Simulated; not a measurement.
# BP (F-43m): ε0 across the axis, mean against strain, fitted and tested on a withheld row

System: BP (F-43m), 1 B and 1 P in the cell. From the study “BP (F-43m) under biaxial strain in the (001) plane”.

Method: DFT LDA, scalar-relativistic, plane waves, PAW; PAW set soft_1. Settings shared by all rows: cutoff 420 eV. The PAW files were made for PBE; the program adapts parts of them to the functional of the run, but their partial waves stay those of PBE, an approximation that was not tested in this session. Only the zone centre was solved, so an instability at another wavevector cannot show here.

Stress is positive in compression; energies are extrapolated to zero smearing, and E0 is that at rest; the axis is the normal of the plane; the edges not held and the atoms are relaxed in each cell.

Results; the value marked ? is withheld:

```csv
strain (%),"ε0 across the axis, mean"
-4,9.2320
-3,9.2412
-2,9.2641
-1,9.3002
0,?
1,9.4106
2,9.4852
3,9.5730
4,9.6746
```

Q: Choose a law, fit it, and give the withheld ε0 across the axis, mean (strain = 0 %).

**Law.** No simple law fixes how ε0 follows the strain; it is smooth while the state stays the same, so a cubic is fitted. In symbols, ε0 = c0 + c1 x + c2 x² + c3 x³, x in %.

**Fit.** Least squares on 8 rows gives c0 = 9.34864, c1 = 0.055248, c2 = 0.0065297 and c3 = 4.9663e-6.

```
strain (%)  computed      fit  computed − fit
        -4    9.2320  9.23181         0.00019
        -3    9.2412  9.24153        -0.00033
        -2    9.2641  9.26422        -0.00012
        -1    9.3002  9.29992         0.00028
         1    9.4106  9.41042         0.00018
         2    9.4852  9.48529        -0.00009
         3    9.5730  9.57329        -0.00029
         4    9.6746  9.67443         0.00017
```

At zero strain ε0 changes by 0.591 % for each percent of strain.

**Prediction.** At strain = 0 % the law predicts 9.34864. The computed value is 9.3491, 0.00046 above the prediction (under 0.1 % of it). The row lies between fitted rows, so this is an interpolation. The miss is 2.1 times the rms residual of the fit, 0.00022.

Measured cost of this study's runs, whether or not they are used above (LDA, BP, 2 atoms, cutoff 420 eV), all on 4 threads of Arm Neoverse N1, shared host:

| run | k-mesh | runs | wall time |
| --- | --- | --- | --- |
| cell relaxation | 10×10×10 | 1 | 3.3 s |
| cell relaxation | 12×12×12 | 9 | 3.5 to 9.9 s each |
| DFPT phonons | 12×12×12 | 9 | 17 to 56 s each |

[Logs are printed without paths, hosts, clocks, repeated set-up lines and the standing remarks that a program may print on its own settings, such as how far it seeks lower states.]

[Hosts, paths, dates, database ids (printed as entryN), source tags and the programs' standing remarks are cut or masked in the printed files.]
